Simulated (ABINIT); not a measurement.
# Beyond one shot: ZnCl2 (P4_2/nmc)

Wanted: G0W0 and self-consistent gaps of ZnCl2 (P4_2/nmc), with the cost of the cycles.

Calculated with ABINIT 10.8.3; LDA and many-body steps on it, plane waves.

The database entry behind the starting cell has ideal inner coordinates that were not refined, so it need not match the best structure at ambient conditions.

### 1. Starting point

It takes space group P4_2/nmc (No. 137, tetragonal). The conventional cell has a = 3.700 Å, b = 3.700 Å, c = 10.670 Å, α = 90.00°, β = 90.00°, γ = 90.00°. Nearest to Zn lie 4 Cl at 2.28 Å. Nearest to Cl lie 2 Zn at 2.28 Å. Farther neighbours and most contacts between anions are not listed.

The cell and positions come from the Crystallography Open Database and are kept as given unless a step says otherwise.

### 2. Empty states on the mesh, 4×4×1 mesh, 185 bands

This step: ABINIT 10.8.3; DFT, LDA, plane waves, norm-conserving pseudopotentials.

The sums over transitions need many empty states on a uniform mesh; this step solves for them.

File run.abi:

```
acell 3*1.0 Angstrom
rprim 
  3.700000000000 0.000000000000 0.000000000000
  0.000000000000 3.700000000000 0.000000000000
  0.000000000000 0.000000000000 10.670000000000
ntypat 2
znucl 30 17
natom 6
typat 1 1 2 2 2 2
xred 
  0.000000000000 0.000000000000 0.000000000000
  0.500000000000 0.500000000000 0.500000000000
  0.000000000000 0.500000000000 0.125000000000
  0.000000000000 0.500000000000 0.625000000000
  0.500000000000 0.000000000000 0.375000000000
  0.500000000000 0.000000000000 0.875000000000
pp_dirpath "pseudos"
pseudos "Zn.upf, Cl.upf"
ecut 30
ngkpt 4 4 1
nshiftk 1
shiftk 0 0 0
kptopt 1
chksymbreak 0
iscf -2
irdden 1
istwfk *1
nband 185
nbdbuf 16
tolwfr 1e-09
nstep 60
prtvol 0
indata_prefix "in"
outdata_prefix "out"
tmpdata_prefix "tmp"
```

The run is started by

```
> OMP_NUM_THREADS=1 mpirun -n 8 abinit run.abi > log
```

Numbers of over 12 decimals in the logs are rounded to 6 here.

Log:

```text
.Version 10.8.3 of ABINIT. v10.8.2 released Aug 2026.

 Symmetries : space group P4_2/n m c (#137); Bravais tP (primitive tetrag.)
[... echo of the input left out ...]
== DATASET  1 ==================================================================
-   mpi_nproc: 8, omp_nthreads: 1 (-1 if OMP is not activated)
-    --> not optimal distribution: autoparal keyword recommended in input file <--

--- !DatasetInfo
iteration_state: {dtset: 1, }
dimensions: {natom: 6, nkpt: 6, mband: 185, nsppol: 1, nspinor: 1, nspden: 1, mpw: 7785, }
cutoff_energies: {ecut:  30.0, pawecutdg:  -1.0, }
[...]
1.89000    1.89000    1.89157    1.89612    1.90106    1.91586    1.93081    1.93081
   1.96010    1.96260    1.96347    1.96489    1.96489    1.99793    1.99899    2.00655
   2.01138
 prteigrs : prtvol=0 or 1, do not print more k-points.

== END DATASET(S) ==============================================================
================================================================================

 -outvars: echo values of variables after computation  --------
            nband         185
             nkpt           6
          spgroup         137
 [... the other variables as echoed above ...]

 Calculation completed.
```

It took 1.9 min on 8 MPI ranks of Arm Neoverse N1, shared host; peak memory 0.78 GiB; 15 min of CPU time.

This step gave:

- gap: 3.511 eV
- k of the valence top: 0, 0, 0
- k of the conduction bottom: 0, 0, 0
- least direct gap: 3.511 eV
- k points computed: 6
- lowest point of the top converged band, above the valence top: 51.1027 eV

On this mesh the gap is 3.511 eV.

The density comes from a self-consistent run that is not shown.

### 3. Screening, 4×4×1 mesh, 169 bands, screening to 130.6 eV

The RPA dielectric matrix is built and inverted for each q.

This step: RPA screening on LDA, plane waves, norm-conserving pseudopotentials.

run.abi: that of step 2 with these lines changed.

```diff
@@ -24,10 +24,11 @@
 chksymbreak 0
-iscf -2
-irdden 1
 istwfk *1
-nband 185
-nbdbuf 16
-tolwfr 1e-09
-nstep 60
-prtvol 0
+occopt 1
+irdwfk 1
+optdriver 3
+nband 169
+ecuteps 4.8
+inclvkb 2
+awtr 1
+symchi 1
 indata_prefix "in"
```

Log:

```text
.Version 10.8.3 of ABINIT. v10.8.2 released Aug 2026.

 Symmetries : space group P4_2/n m c (#137); Bravais tP (primitive tetrag.)
[... echo of the input left out ...]
== DATASET  1 ==================================================================
-   mpi_nproc: 8, omp_nthreads: 1 (-1 if OMP is not activated)

--- !DatasetInfo
iteration_state: {dtset: 1, }
dimensions: {natom: 6, nkpt: 6, mband: 169, nsppol: 1, nspinor: 1, nspden: 1, mpw: 7785, }
cutoff_energies: {ecut:  30.0, pawecutdg:  -1.0, }
electrons: {nelect:   6.80000000E+01, charge:   0.00000000E+00, occopt:   1.00000000E+00, tsmear:   1.00000000E-02, }

 SCREENING: Calculation of the susceptibility and dielectric matrices

 Based on a program developped by R.W. Godby, V. Olevano, G. Onida, and L. Reining.
 Incorporated in ABINIT by V. Olevano, G.-M. Rignanese, and M. Torrent.
.Using double precision arithmetic ; gwpc =  8

[... cell and pseudopotentials left out ...]
--------------------------------------------------------------------------------

 ==== K-mesh for the wavefunctions ====
 Number of points in the irreducible wedge :     6
[... list of points left out ...]
 Together with 16 symmetry operations and time-reversal symmetry
 yields    16 points in the full Brillouin Zone.

 ==== Q-mesh for the screening function ====
 Number of points in the irreducible wedge :     6
[... list of points left out ...]
 Together with 16 symmetry operations and time-reversal symmetry
 yields    16 points in the full Brillouin Zone.

 setmesh: FFT mesh size selected  =    30x   30x   72
          total number of points  =        64800

 vcoul_init : cutoff-mode = AUXILIARY_FUNCTION
 q-points for optical limit:   1
     1)      0.000010    0.000020    0.000030

- screening: taking advantage of time-reversal symmetry
- Maximum band index for partially occupied states nbvw = 34
- Remaining bands to be divided among processors   nbcw = 135
- Number of bands treated by each node ~16

 Number of electrons calculated from density =   68.0000; Expected =   68.0000
 average of density, n =  0.068983
 r_s =    1.5126
 omega_plasma =   25.3354 [eV]

 calculating chi0 at frequencies [eV] :
  1    0.000000E+00    0.000000E+00
  2    0.000000E+00    2.533540E+01

--------------------------------------------------------------------------------
  q-point number  1        q = ( 0.000000, 0.000000, 0.000000) [r.l.u.]
--------------------------------------------------------------------------------
[... chi0 elements left out ...]
 For q-point:  0.000010 0.000020 0.000030
  dielectric constant =   3.2872
  dielectric constant without local fields =   3.8163

  Average fulfillment of the sum rule on Im[epsilon] for q-point    1 :     43.92  [%]
[... wings left out ...]
  q-point number  2        q = ( 0.250000, 0.000000, 0.000000) [r.l.u.]
--------------------------------------------------------------------------------
[... chi0 elements left out ...]
  Average fulfillment of the sum rule on Im[epsilon] for q-point    2 :     45.73  [%]

 [... 4 further q-points ...]
```

Wall time 3 min (8 MPI ranks); peak memory 3.7 GiB.

Numbers from this step:

| Quantity | Value |
| --- | --- |
| ε∞ with local fields, on this mesh, along the program's q direction | 3.287 |
| the same without local fields | 3.816 |
| plasma frequency | 25.34 eV |
| plane waves in the screening matrix | 495 |

Local fields lower ε∞ by 14 %. On a Γ-centred mesh this coarse the value itself is usually too large, while a short band sum pulls it down.

### 4. G0W0

The self-energy is evaluated for the states that the input lists, and the levels follow from it, in one-shot runs by the linearised quasiparticle equation.

This step: G0W0 on LDA, plane waves, norm-conserving pseudopotentials.

run.abi: that of step 3 with these lines changed.

```diff
@@ -27,8 +27,15 @@
 irdwfk 1
-optdriver 3
+optdriver 4
 nband 169
+gwcalctyp 0
+ecutsigx 30
+symsigma 1
+nkptgw 1
+kptgw 
+  0.0000000000 0.0000000000 0.0000000000
+bdgw 
+  33 36
 ecuteps 4.8
-inclvkb 2
-awtr 1
-symchi 1
+irdscr 1
+ppmodel 1
 indata_prefix "in"
```

Log:

```text
.Version 10.8.3 of ABINIT. v10.8.2 released Aug 2026.

 Symmetries : space group P4_2/n m c (#137); Bravais tP (primitive tetrag.)
[... echo of the input left out ...]
== DATASET  1 ==================================================================
-   mpi_nproc: 8, omp_nthreads: 1 (-1 if OMP is not activated)

--- !DatasetInfo
iteration_state: {dtset: 1, }
dimensions: {natom: 6, nkpt: 6, mband: 169, nsppol: 1, nspinor: 1, nspden: 1, mpw: 7785, }
cutoff_energies: {ecut:  30.0, pawecutdg:  -1.0, }
electrons: {nelect:   6.80000000E+01, charge:   0.00000000E+00, occopt:   1.00000000E+00, tsmear:   1.00000000E-02, }

 SIGMA: Calculation of the GW corrections

 Based on a program developped by R.W. Godby, V. Olevano, G. Onida, and L. Reining.
 Incorporated in ABINIT by V. Olevano, G.-M. Rignanese, and M. Torrent.
.Using double precision arithmetic ; gwpc =  8

[... cell and pseudopotentials left out ...]
--------------------------------------------------------------------------------

 ==== K-mesh for the wavefunctions ====
 Number of points in the irreducible wedge :     6
[... list of points left out ...]
 Together with 16 symmetry operations and time-reversal symmetry
 yields    16 points in the full Brillouin Zone.

 ==== Q-mesh for screening function ====
 Number of points in the irreducible wedge :     6
[... list of points left out ...]
 Together with 16 symmetry operations and time-reversal symmetry
 yields    16 points in the full Brillouin Zone.

 vcoul_init : cutoff-mode = AUXILIARY_FUNCTION
 q-points for optical limit:   1
     1)      0.000010    0.000020    0.000030
 setmesh: FFT mesh size selected  =    36x   36x  100
          total number of points  =       129600

 Number of electrons calculated from density =   68.0000; Expected =   68.0000
 average of density, n =  0.068983
 r_s =    1.5126
 omega_plasma =   25.3354 [eV]

 === KS Band Gaps ===
  >>>> For spin  1
   Minimum direct gap =   3.5111 [eV], located at k-point      :   0.0000  0.0000  0.0000
   Fundamental gap    =   3.5111 [eV], Top of valence bands at :   0.0000  0.0000  0.0000
                                       Bottom of conduction at :   0.0000  0.0000  0.0000
 SIGMA fundamental parameters:
 PLASMON POLE MODEL  1
 number of plane-waves for SigmaX                 7785
 number of plane-waves for SigmaC and W            495
 number of plane-waves for wavefunctions          7785
 number of bands                                   169
 number of independent spin polarizations            1
 number of spinorial components                      1
 number of k-points in IBZ                           6
 number of q-points in IBZ                           6
 number of symmetry operations                      16
 number of k-points in BZ                           16
 number of q-points in BZ                           16
 number of frequencies for dSigma/dE                 9
 frequency step for dSigma/dE [eV]                0.25
 number of omega for Sigma on real axis              0
 max omega for Sigma on real axis  [eV]           0.00
 zcut for avoiding poles [eV]                     0.10

 EPSILON^-1 parameters (SCR file):
 dimension of the eps^-1 matrix on file            495
 dimension of the eps^-1 matrix used               495
 number of plane-waves for wavefunctions          7785
 number of bands                                   169
 number of q-points in IBZ                           6
 number of frequencies                               2
 number of real frequencies                          1
 number of imag frequencies                          1

 matrix elements of self-energy operator (all in [eV])

 Perturbative Calculation

--- !SelfEnergy_ee
iteration_state: {dtset: 1, }
kpoint     : [   0.000,    0.000,    0.000, ]
spin       : 1
KS_gap     :    3.511
QP_gap     :    6.216
Delta_QP_KS:    2.705
data: !SigmaeeData |
     Band     E0 <VxcDFT>   SigX SigC(E0)      Z dSigC/dE  Sig(E)    E-E0       E
       33  -0.041 -16.194 -20.787   2.879   0.796  -0.256 -17.558  -1.364  -1.404
       34  -0.041 -16.194 -20.787   2.879   0.796  -0.256 -17.558  -1.364  -1.404
       35   3.471 -11.669  -6.931  -3.132   0.835  -0.197 -10.328   1.341   4.811
       36   4.779 -13.616  -8.602  -3.172   0.823  -0.214 -12.099   1.517   6.296

== END DATASET(S) ==============================================================
================================================================================

 -outvars: echo values of variables after computation  --------
           etotal      0.0000000000E+00
            nband         169
             nkpt           6
          spgroup         137
 [... the other variables as echoed above ...]

 Calculation completed.
```

The job ended after 17 s (8 MPI ranks; peak memory 2.5 GiB; 2.2 min of CPU time).

Numbers from this step:

```yaml
g0w0_gap_on_the_points_computed: 6.215 eV
starting_gap_on_the_mesh: 3.511 eV
k_of_the_valence_top: 0, 0, 0
k_of_the_conduction_bottom: 0, 0, 0
z_at_the_valence_top: 0.796
z_at_the_conduction_bottom: 0.835
least_direct_g0w0_gap_on_the_computed_points: 6.215 eV
```

The gap on the mesh goes from 3.51 eV to 6.21 eV, a correction of +2.70 eV.

### 5. evGW0, cycle 1

This step: evGW0 on LDA, plane waves, norm-conserving pseudopotentials.

run.abi: that of step 4 with these lines changed.

```diff
@@ -29,10 +29,20 @@
 nband 169
-gwcalctyp 0
+gwcalctyp 10
 ecutsigx 30
 symsigma 1
-nkptgw 1
+nkptgw 6
 kptgw 
   0.0000000000 0.0000000000 0.0000000000
+  0.2500000000 0.0000000000 0.0000000000
+  0.5000000000 0.0000000000 0.0000000000
+  0.2500000000 0.2500000000 0.0000000000
+  0.5000000000 0.2500000000 0.0000000000
+  0.5000000000 0.5000000000 0.0000000000
 bdgw 
-  33 36
+  13 46
+  13 46
+  13 46
+  13 46
+  13 46
+  13 46
 ecuteps 4.8
```

Log:

```text
.Version 10.8.3 of ABINIT. v10.8.2 released Aug 2026.

 Symmetries : space group P4_2/n m c (#137); Bravais tP (primitive tetrag.)
[... echo of the input left out ...]
== DATASET  1 ==================================================================
-   mpi_nproc: 8, omp_nthreads: 1 (-1 if OMP is not activated)

--- !DatasetInfo
iteration_state: {dtset: 1, }
dimensions: {natom: 6, nkpt: 6, mband: 169, nsppol: 1, nspinor: 1, nspden: 1, mpw: 7785, }
cutoff_energies: {ecut:  30.0, pawecutdg:  -1.0, }
electrons: {nelect:   6.80000000E+01, charge:   0.00000000E+00, occopt:   1.00000000E+00, tsmear:   1.00000000E-02, }

 SIGMA: Calculation of the GW corrections

 Based on a program developped by R.W. Godby, V. Olevano, G. Onida, and L. Reining.
 Incorporated in ABINIT by V. Olevano, G.-M. Rignanese, and M. Torrent.
.Using double precision arithmetic ; gwpc =  8

[... cell and pseudopotentials left out ...]
--------------------------------------------------------------------------------

 ==== K-mesh for the wavefunctions ====
 Number of points in the irreducible wedge :     6
[... list of points left out ...]
 Together with 16 symmetry operations and time-reversal symmetry
 yields    16 points in the full Brillouin Zone.

 ==== Q-mesh for screening function ====
 Number of points in the irreducible wedge :     6
[... list of points left out ...]
 Together with 16 symmetry operations and time-reversal symmetry
 yields    16 points in the full Brillouin Zone.

 vcoul_init : cutoff-mode = AUXILIARY_FUNCTION
 q-points for optical limit:   1
     1)      0.000010    0.000020    0.000030
 setmesh: FFT mesh size selected  =    36x   36x  100
          total number of points  =       129600

 Number of electrons calculated from density =   68.0000; Expected =   68.0000
[...]
KS_gap     :    6.728
QP_gap     :    9.932
Delta_QP_KS:    3.204
data: !SigmaeeData |
     Band     E_DFT   <VxcDFT>   E(N-1)  <Hhartree>   SigX  SigC[E(N-1)]    Z     dSigC/dE  Sig[E(N)]  DeltaE  E(N)_pert E(N)_diago
[...]
--- !SelfEnergy_ee
iteration_state: {dtset: 1, }
kpoint     : [   0.500,    0.500,    0.000, ]
spin       : 1
KS_gap     :    7.086
QP_gap     :    9.807
Delta_QP_KS:    2.722
data: !SigmaeeData |
     Band     E_DFT   <VxcDFT>   E(N-1)  <Hhartree>   SigX  SigC[E(N-1)]    Z     dSigC/dE  Sig[E(N)]  DeltaE  E(N)_pert E(N)_diago
[...]
45    11.380    -9.168    11.380    20.548    -3.640    -3.843     0.834    -0.199    -7.762     1.406    12.786    13.065
       46    11.380    -9.168    11.380    20.548    -3.640    -3.843     0.834    -0.199    -7.762     1.406    12.786    13.065

 New Fermi energy :        6.103933E-02 Ha ,    1.660965E+00 eV

 === QP Band Gaps ===
  >>>> For spin  1
   Minimum direct gap =   6.8301 [eV], located at k-point      :   0.0000  0.0000  0.0000
   Fundamental gap    =   6.8301 [eV], Top of valence bands at :   0.0000  0.0000  0.0000
                                       Bottom of conduction at :   0.0000  0.0000  0.0000

 writing QP data on file : out_QPS

 Convergence of QP corrections
 >>>>> For spin  1 <<<<<
.  kptgw no:  1; Maximum DeltaE = (   0.000   0.000) for band index:  8
.  kptgw no:  2; Maximum DeltaE = (   1.900  -0.003) for band index: 10
.  kptgw no:  3; Maximum DeltaE = (   1.442  -0.001) for band index:  6
.  kptgw no:  4; Maximum DeltaE = (   1.547   0.001) for band index:  5
.  kptgw no:  5; Maximum DeltaE = (   1.464   0.000) for band index:  6
.  kptgw no:  6; Maximum DeltaE = (   1.591  -0.000) for band index:  9

== END DATASET(S) ==============================================================
================================================================================

 -outvars: echo values of variables after computation  --------
           etotal      0.0000000000E+00
            nband         169
             nkpt           6
          spgroup         137
 [... the other variables as echoed above ...]

 Calculation completed.
```

Elapsed: 19 min, on 8 MPI ranks; peak memory 5.7 GiB.

Numbers from this step:

| Quantity | Value |
| --- | --- |
| quasiparticle gap on the mesh | 6.83 eV |
| gap of the density functional on the mesh | 3.511 eV |
| k of the valence top | 0, 0, 0 |
| k of the conduction bottom | 0, 0, 0 |
| Z at the valence top | 0.796 |
| Z at the conduction bottom | 0.835 |
| least direct quasiparticle gap on the computed points | 6.83 eV |

Against G0W0 in ABINIT (4×4×1 mesh, 169 bands, screening to 130.6 eV, Godby-Needs plasmon pole), the gap moves by +0.615 eV. This first cycle still uses the starting levels; it takes the full correction, at all points of the mesh, and its linearised value is 6.215 eV.

### 6. evGW0, cycle 2

The corrected levels of the last cycle go back in.

run.abi: that of step 5 with these lines changed.

```diff
@@ -50,2 +50,3 @@
 ppmodel 1
+irdqps 1
 indata_prefix "in"
```

Log:

```text
.Version 10.8.3 of ABINIT. v10.8.2 released Aug 2026.

 Symmetries : space group P4_2/n m c (#137); Bravais tP (primitive tetrag.)
[... echo of the input left out ...]
== DATASET  1 ==================================================================
-   mpi_nproc: 8, omp_nthreads: 1 (-1 if OMP is not activated)

--- !DatasetInfo
iteration_state: {dtset: 1, }
dimensions: {natom: 6, nkpt: 6, mband: 169, nsppol: 1, nspinor: 1, nspden: 1, mpw: 7785, }
cutoff_energies: {ecut:  30.0, pawecutdg:  -1.0, }
[...]
.  kptgw no:  4; Maximum DeltaE = (   0.069   0.001) for band index: 24
.  kptgw no:  5; Maximum DeltaE = (   0.071   0.002) for band index: 24
.  kptgw no:  6; Maximum DeltaE = (   0.081   0.000) for band index: 26

== END DATASET(S) ==============================================================
================================================================================

 -outvars: echo values of variables after computation  --------
           etotal      0.0000000000E+00
            nband         169
             nkpt           6
          spgroup         137
 [... the other variables as echoed above ...]

 Calculation completed.
```

The job ended after 21 min (8 MPI ranks; peak memory 5.7 GiB).

This step gave:

| Quantity | Value |
| --- | --- |
| quasiparticle gap on the mesh | 6.592 eV |
| gap of the density functional on the mesh | 3.511 eV |
| k of the valence top | 0, 0, 0 |
| k of the conduction bottom | 0, 0, 0 |
| least direct quasiparticle gap on the computed points | 6.592 eV |

Against the cycle before, the gap moves by −0.238 eV.

(Continued in part 2 of 2.)

[Paths, hosts, dates, memory and timing lines, banners, echoed tables and standing remarks are left out of the program output.]

[Logs are printed without paths, hosts, clocks, repeated set-up lines and the standing remarks that a program may print on its own settings, such as how far it seeks lower states.]

[Runs of the session that timed out or met a known fault of the program may be left out.]

[Hosts, paths, dates, database ids (printed as entryN), source tags and the programs' standing remarks are cut or masked in the printed files.]

[G0W0 gaps are taken among the corrected bands and points alone; a level outside them can change the order at an edge.]

[Where the unnamed code stands beside ABINIT at settings called matched, ABINIT's density can come from a denser mesh and the files from another edition; pairs whose starting gaps differed by over 0.03 eV were left out, so agreement reads better than it is.]
